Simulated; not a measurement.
# TlBr (Pm-3m): thermal expansion from first principles, part 2 of 3

Wanted: α(T), C_P(T) and B(T) of TlBr in the quasi-harmonic approximation.

DFT RPBE, scalar-relativistic, plane waves, PAW.

So far. Step 2 (Probe on a coarse mesh): The start is under 3.3 GPa at this level and looks like an insulator or semiconductor on this mesh. Step 5 (Tight relaxation): The residual pressure is -4.6e-5 GPa, small enough for phonons.

## 6. An input with a fault

This input was changed on purpose, to see how the program answers.

The cell differs from the one that the last finished run ended in (a 4.203 → 4.624 Å, b 4.203 → 4.624 Å, c 4.203 → 4.624 Å).

input.yaml

```yaml
crystal:
  lattice:
    - [4.6235256514, 0.0, 0.0]
    - [0.0, 4.6235256514, 0.0]
    - [0.0, 0.0, 4.6235256514]
  atoms:
    - { symbol: Tl, position: [0.0, 0.0, 0.0] }
    - { symbol: Br, position: [0.5, 0.5, 0.5] }
kpoints:
  mp_grid: { grid: [6, 6, 6] }
hamiltonian:
  xc: rpbe
scf:
  occupations: { method: fixed }
  lower_state_search: "off"
  max_iter: 80
output:
  eigenvalues: true
phonons:
  method: dfpt
  qmesh: [2, 2, 2]
  thermal_expansion: {}
```

On the command line:

```sh
> dft run input.yaml --threads 8 --pin off --max-ram 16384MiB --backend cpu --events-out ev --progress --plain --runs-dir out
```

Numbers of over 12 decimals in the logs are rounded to 6 here.

The log of the run:

```text
The last accepted step is kept in <dir> (removed where the run ends without a failure and the disk answers)
Engine: dft, aarch64-unknown-linux-gnu
Pseudopotentials: kind: paw
Pseudopotential: Tl, paw, valence charge 13, recommended cutoff 420 eV (normal), Tl.paw
Pseudopotential: Br, paw, valence charge 7, recommended cutoff 420 eV (normal), Br.paw
Functional definition: RPBE
  parameter kappa = 0.804
  parameter beta = 0.066725
  exchange = rpbe_x(kappa = kappa, mu = beta*pi^2/3)
  correlation = pbe_c(beta = beta)
Crystal: 2 atoms, lattice volume = 98.837 Å³
Basis set: ecut = 487.2 eV, 2469 PW (Γ), exchange–correlation on 72×72×72 points (8 copies of the dense FFT grid, shifted against one another)
Bands: 14, of which v1, the nominal top of the filled ones, is band 10 counted from 1 (9 counted from 0)
Symmetry: 48 space group operations
Space group: Pm-3m (ITA 221), of the structure as read, at distance tolerance 4.6e-5 Å
k-points: 20 of 216
Non-local potential: Tl, projectors of the file, l = 0: 2, l = 1: 2, l = 2: 2, l = 3: 1
Non-local potential: Br, projectors of the file, l = 0: 2, l = 1: 2, l = 2: 2
PAW form: soft (Blöchl's): semilocal exchange-correlation on the pseudo side does not see the compensation charge
PAW frozen core: Tl, regenerated for the run's functional, and the local potential with it (the file was generated under x = pbe(κ = 0.804, μ = 0.219515), c = pbe(β = 0.066725))
PAW frozen core: Br, regenerated for the run's functional, and the local potential with it (the file was generated under x = pbe(κ = 0.804, μ = 0.219515), c = pbe(β = 0.066725))
PAW one-centre angular grid: Tl, 590 points (default); XC on 64 Gauss nodes
PAW one-centre angular grid: Br, 110 points (default); XC on 64 Gauss nodes
Initial density: superposition of atomic densities (neutral atoms: chi_scale 0, normalization atom), corrected by the library's trained network
Initial wavefunctions: pseudopotential atomic-orbital guess
Functional: x = rpbe, c = pbe(β = 0.066725)
SCF iter   1: F=—  HF=-14250.172760 eV  |F-HF|=—  |Δ(HF+E_count)|=         —  Δρ=2.19e-3  dr2=8.23e-3  ethr=1.77e-3  ⟨swp⟩=4.7  Hψ=1279  notcnv=0  defer=32
preconditioner: auto → Resta (q_TF=auto, 2.090 Å⁻¹)  ε∞=2.9  [insulator: Δε(μ)=2.425 eV  Ē_g=12.264 eV  n_scr=18 (ndim 8)  ℏωp=16.7 eV  f_vac=0.000  ε∞_Penn≈2.9]
SCF iter   2: F=—  HF=-14250.172697 eV  |F-HF|=—  |Δ(HF+E_count)|=   6.34e-5  Δρ=1.10e-3  dr2=1.22e-3  ethr=4.11e-5  ⟨swp⟩=2.6  Hψ=636  notcnv=0  defer=34
SCF iter   3: F=—  HF=-14250.173687 eV  |F-HF|=—  |Δ(HF+E_count)|=   9.90e-4  Δρ=5.45e-4  dr2=3.84e-4  ethr=6.12e-6  ⟨swp⟩=2.5  Hψ=475  notcnv=0  defer=34
[...]
E_nonlocal   = 386.862781
  E_hartree    = 541.266728
  E_xc         = -495.459236
  E_vxc        = -243.032944  (∫ρ·V_xc dr)
  E_paw        = -12428.549635  (= ΣΔE_a)
  E_vpaw       = -279.775420  (= ΣTr[D̂ρ^β])
  E_aug_tail   = 0.000022  (compensation charges beyond the density's cutoff)
  E_ewald      = -1190.464576
  E_core_change = 0.039525  (= ΣΔE_core)
  E_smearing   = -0.000000  (= −TS)
  E_closure    = 0.000000  (closes the sum)
  Σ components = -14250.174474   (vs F -14250.174474, Δ=0.00e0)
--- Forces (eV/Å), atoms counted from 1 ---
  atom   1  Tl    -0.00000000     0.00000000     0.00000000
  atom   2  Br     0.00000000     0.00000000     0.00000000
  max |Σ_I F_I| component: 1.28e-29 eV/Å
--- Stress (GPa, compression-positive) ---
       -1.799332       0.000000       0.000000
        0.000000      -1.799332       0.000000
        0.000000       0.000000      -1.799332
  P = ⅓ Tr σ = -1.7993 GPa (-17.993 kbar)
--- Band table (eV; the first three rows and the last of 20) ---
  k-point 0: bands = [... 6 lower, -3.3297, 0.8423, 0.8423, 0.8423, 6.4780, 6.4780, 6.4780, 8.6333]
  k-point 1: bands = [... 6 lower, -3.3259, 0.8184, 0.8861, 0.8861, 5.3687, 6.3860, 6.3860, 8.8028]
  k-point 2: bands = [... 6 lower, -3.3226, 0.8391, 0.9777, 0.9777, 4.0558, 6.1913, 6.1913, 9.2985]
  k-point 19: bands = [... 6 lower, -2.5614, 0.5146, 0.5146, 0.5146, 4.0433, 4.0433, 4.0433, 11.4755]
── thermal expansion: 3 new cells, 3 in all ──
thermal expansion: relaxation of cell 2
thermal expansion: relaxation of cell 3
── thermal expansion: 3 new cells, 6 in all ──
thermal expansion: relaxation of cell 4
thermal expansion: relaxation of cell 5
thermal expansion: relaxation of cell 6
── thermal expansion: 3 new cells, 9 in all ──
thermal expansion: relaxation of cell 7
thermal expansion: relaxation of cell 8
thermal expansion: relaxation of cell 9
── thermal expansion: 3 new cells, 12 in all ──
[...]
── thermal expansion: 3 new cells, 15 in all ──
thermal expansion: relaxation of cell 13
thermal expansion: relaxation of cell 14
thermal expansion: relaxation of cell 15
── thermal expansion: 2 new cells, 17 in all ──
thermal expansion: relaxation of cell 16
thermal expansion: phonons of cell 16
WARN: thermal expansion: vibrations_at_or_below_zero in the phonons of 1 cell: 16
this run last wrote the structure of step 1 to <dir>
--- Relaxed structure (1 steps of the walk, 1 accepted, 0 SCFs on fresh bases) ---
  F+E_penalty+E_count = -14250.17447353 eV   max|allowed force component| = 7.823e-30 eV/Å
  atoms:
    - { symbol: Tl, position: [0.0, 0.0, 0.0] }
    - { symbol: Br, position: [0.5, 0.5, 0.5] }
--- Thermal expansion: 17 cells in 6 rounds, 0 GPa ---
  no lower state was looked for at cell 16: scf.lower_state_search: off
  not told: vibrations stand at or below zero in cell 16 (1.875 modes a cell, the lowest at -29.6 cm⁻¹): the crystal is at no minimum there, or its k-points are too few: type the crystal that it becomes, another pressure, or a denser kpoints.mp_grid, in a new run
  vibrations_at_or_below_zero in the phonons of 1 cell: 16
Error: vibrations stand at or below zero in cell 16 (1.875 modes a cell, the lowest at -29.6 cm⁻¹): the crystal is at no minimum there, or its k-points are too few: type the crystal that it becomes, another pressure, or a denser kpoints.mp_grid, in a new run
[key lines of the parts left out:]
SCF converged after 9 iterations
Free energy (F): -14250.174474 eV
Fermi energy:    1.084806 eV
```

Elapsed: 39 s, on 8 threads of Arm Neoverse V1, shared host; peak memory 0.67 GiB.

The run ended with an error after its SCF cycle had converged; no result of it is taken.

The program's message: “vibrations stand at or below zero in cell 16 (1.875 modes a cell, the lowest at -29.6 cm⁻¹): the crystal is at no minimum there, or its k-points are too few: type the crystal that it becomes, another …”

The fault put into the input: a lattice 10 % too large as the start.

## 7. The quasi-harmonic study

Thermal expansion follows from how the free energy of the vibrations (and of the electrons in a metal) changes with strain, so the program makes strained cells, their phonons and a fit in one run.

input.yaml

```yaml
crystal:
  lattice:
    - [4.2032051376, 0.0, 0.0]
    - [0.0, 4.2032051376, 0.0]
    - [0.0, 0.0, 4.2032051376]
  atoms:
    - { symbol: Tl, position: [0.0, 0.0, 0.0] }
    - { symbol: Br, position: [0.5, 0.5, 0.5] }
kpoints:
  mp_grid: { grid: [6, 6, 6] }
hamiltonian:
  xc: rpbe
scf:
  occupations: { method: fixed }
  lower_state_search: "off"
output:
  eigenvalues: true
phonons:
  method: dfpt
  qmesh: [2, 2, 2]
  temperatures: { t_max: 500.0, t_step: 25 }
  thermal_expansion: {}
```

The log of the run:

```text
The last accepted step is kept in <dir> (removed where the run ends without a failure and the disk answers)
Engine: dft, aarch64-unknown-linux-gnu
Pseudopotentials: kind: paw
Pseudopotential: Tl, paw, valence charge 13, recommended cutoff 420 eV (normal), Tl.paw
Pseudopotential: Br, paw, valence charge 7, recommended cutoff 420 eV (normal), Br.paw
Functional definition: RPBE
  parameter kappa = 0.804
  parameter beta = 0.066725
  exchange = rpbe_x(kappa = kappa, mu = beta*pi^2/3)
  correlation = pbe_c(beta = beta)
Crystal: 2 atoms, lattice volume = 74.258 Å³
Basis set: ecut = 487.2 eV, 1839 PW (Γ), exchange–correlation on 64×64×64 points (8 copies of the dense FFT grid, shifted against one another)
Bands: 14, of which v1, the nominal top of the filled ones, is band 10 counted from 1 (9 counted from 0)
Symmetry: 48 space group operations
Space group: Pm-3m (ITA 221), of the structure as read, at distance tolerance 4.2e-5 Å
k-points: 20 of 216
Non-local potential: Tl, projectors of the file, l = 0: 2, l = 1: 2, l = 2: 2, l = 3: 1
Non-local potential: Br, projectors of the file, l = 0: 2, l = 1: 2, l = 2: 2
PAW form: soft (Blöchl's): semilocal exchange-correlation on the pseudo side does not see the compensation charge
PAW frozen core: Tl, regenerated for the run's functional, and the local potential with it (the file was generated under x = pbe(κ = 0.804, μ = 0.219515), c = pbe(β = 0.066725))
PAW frozen core: Br, regenerated for the run's functional, and the local potential with it (the file was generated under x = pbe(κ = 0.804, μ = 0.219515), c = pbe(β = 0.066725))
PAW one-centre angular grid: Tl, 590 points (default); XC on 64 Gauss nodes
PAW one-centre angular grid: Br, 110 points (default); XC on 64 Gauss nodes
Initial density: superposition of atomic densities (neutral atoms: chi_scale 0, normalization atom), corrected by the library's trained network
Initial wavefunctions: pseudopotential atomic-orbital guess
Functional: x = rpbe, c = pbe(β = 0.066725)
SCF iter   1: F=—  HF=-14250.359960 eV  |F-HF|=—  |Δ(HF+E_count)|=         —  Δρ=3.04e-3  dr2=1.34e-2  ethr=1.77e-3  ⟨swp⟩=4.8  Hψ=1288  notcnv=0  defer=32
preconditioner: auto → Resta (q_TF=auto, 2.192 Å⁻¹)  ε∞=3.3  [insulator: Δε(μ)=2.418 eV  Ē_g=12.803 eV  n_scr=18 (ndim 8)  ℏωp=19.3 eV  f_vac=0.000  ε∞_Penn≈3.3]
SCF iter   2: F=—  HF=-14250.357491 eV  |F-HF|=—  |Δ(HF+E_count)|=   2.47e-3  Δρ=1.17e-3  dr2=9.22e-4  ethr=6.72e-5  ⟨swp⟩=2.5  Hψ=616  notcnv=0  defer=34
SCF iter   3: F=—  HF=-14250.357559 eV  |F-HF|=—  |Δ(HF+E_count)|=   6.82e-5  Δρ=5.47e-4  dr2=2.47e-4  ethr=4.61e-6  ⟨swp⟩=2.5  Hψ=503  notcnv=0  defer=34
[...]
relax step   1: F+E_penalty+E_count = -14250.35772775 eV  Δ(F+E_penalty+E_count) = +0.000e0 eV  max|allowed force component| = 2.284e-30 eV/Å  Δτ_max = 0.0000 Å  (9 SCF iters, accepted)
SCF converged after 9 iterations
Free energy (F): -14250.357728 eV
Harris-Foulkes:  -14250.357728 eV  (|F-HF|=3.64e-12)
Internal energy: -14250.357728 eV  (E = F + TS)
E sigma→0 (E₀):  -14250.357728 eV
Fermi energy:    3.303685 eV
--- Per-component energies (eV) ---
  E_band       = -71.276955
  E_kinetic    = 463.585618
  E_local      = -1335.599907  (includes V_loc(G=0)·N_el)
  E_nonlocal   = 387.068962
  E_hartree    = 468.973105
  E_xc         = -496.260524
  E_vxc        = -244.364623  (∫ρ·V_xc dr)
  E_paw        = -12428.653496  (= ΣΔE_a)
  E_vpaw       = -279.913230  (= ΣTr[D̂ρ^β])
  E_aug_tail   = 0.000023  (compensation charges beyond the density's cutoff)
  E_ewald      = -1309.511034
  E_core_change = 0.039525  (= ΣΔE_core)
  E_smearing   = -0.000000  (= −TS)
  E_closure    = 0.000000  (closes the sum)
  Σ components = -14250.357728   (vs F -14250.357728, Δ=0.00e0)
--- Forces (eV/Å), atoms counted from 1 ---
  atom   1  Tl    -0.00000000     0.00000000     0.00000000
  atom   2  Br     0.00000000    -0.00000000     0.00000000
  max |Σ_I F_I| component: 3.85e-30 eV/Å
--- Stress (GPa, compression-positive) ---
       -0.000420       0.000000       0.000000
        0.000000      -0.000420       0.000000
        0.000000       0.000000      -0.000420
  P = ⅓ Tr σ = -0.0004 GPa (-0.004 kbar)
--- Band table (eV; the first three rows and the last of 20) ---
  k-point 0: bands = [... 6 lower, -0.9502, 2.6390, 2.6390, 2.6390, 10.0476, 10.0476, 10.0476, 10.8609]
  k-point 1: bands = [... 6 lower, -1.0445, 2.6985, 2.7184, 2.7184, 8.4174, 9.8182, 9.8182, 11.0374]
  k-point 2: bands = [... 6 lower, -1.2472, 2.8878, 2.8878, 2.9931, 6.5687, 9.3508, 9.3508, 11.5278]
  k-point 19: bands = [... 6 lower, 0.4610, 2.1332, 2.1332, 2.1332, 6.1371, 6.1371, 6.1371, 15.4003]
── thermal expansion: 3 new cells, 3 in all ──
thermal expansion: relaxation of cell 2
thermal expansion: relaxation of cell 3
── thermal expansion: 2 new cells, 5 in all ──
thermal expansion: relaxation of cell 4
thermal expansion: phonons of cell 4
WARN: thermal expansion: vibrations_at_or_below_zero in the phonons of 1 cell: 4
this run last wrote the structure of step 1 to <dir>
--- Relaxed structure (1 steps of the walk, 1 accepted, 0 SCFs on fresh bases) ---
  F+E_penalty+E_count = -14250.35772775 eV   max|allowed force component| = 2.284e-30 eV/Å
  atoms:
    - { symbol: Tl, position: [0.0, 0.0, 0.0] }
    - { symbol: Br, position: [0.5, 0.5, 0.5] }
--- Thermal expansion: 5 cells in 2 rounds, 0 GPa ---
  no lower state was looked for at cell 4: scf.lower_state_search: off
  not told: vibrations stand at or below zero in cell 4 (1.875 modes a cell, the lowest at -29.6 cm⁻¹): the crystal is at no minimum there, or its k-points are too few: type the crystal that it becomes, another pressure, or a denser kpoints.mp_grid, in a new run
  vibrations_at_or_below_zero in the phonons of 1 cell: 4
Error: vibrations stand at or below zero in cell 4 (1.875 modes a cell, the lowest at -29.6 cm⁻¹): the crystal is at no minimum there, or its k-points are too few: type the crystal that it becomes, another pressure, or a denser kpoints.mp_grid, in a new run
```

Wall time 26 s (8 threads); peak memory 0.67 GiB.

The run ended with an error.

The program's message: “vibrations stand at or below zero in cell 4 (1.875 modes a cell, the lowest at -29.6 cm⁻¹): the crystal is at no minimum there, or its k-points are too few: type the crystal that it becomes, another p …”

[end of part 2 of 3]

[Logs are printed without paths, hosts, clocks, repeated set-up lines and the standing remarks that a program may print on its own settings, such as how far it seeks lower states.]

[Hosts, paths, dates, database ids (printed as entryN), source tags and the programs' standing remarks are cut or masked in the printed files.]

[A step with changed settings may run another functional than the one named; its input shows which.]
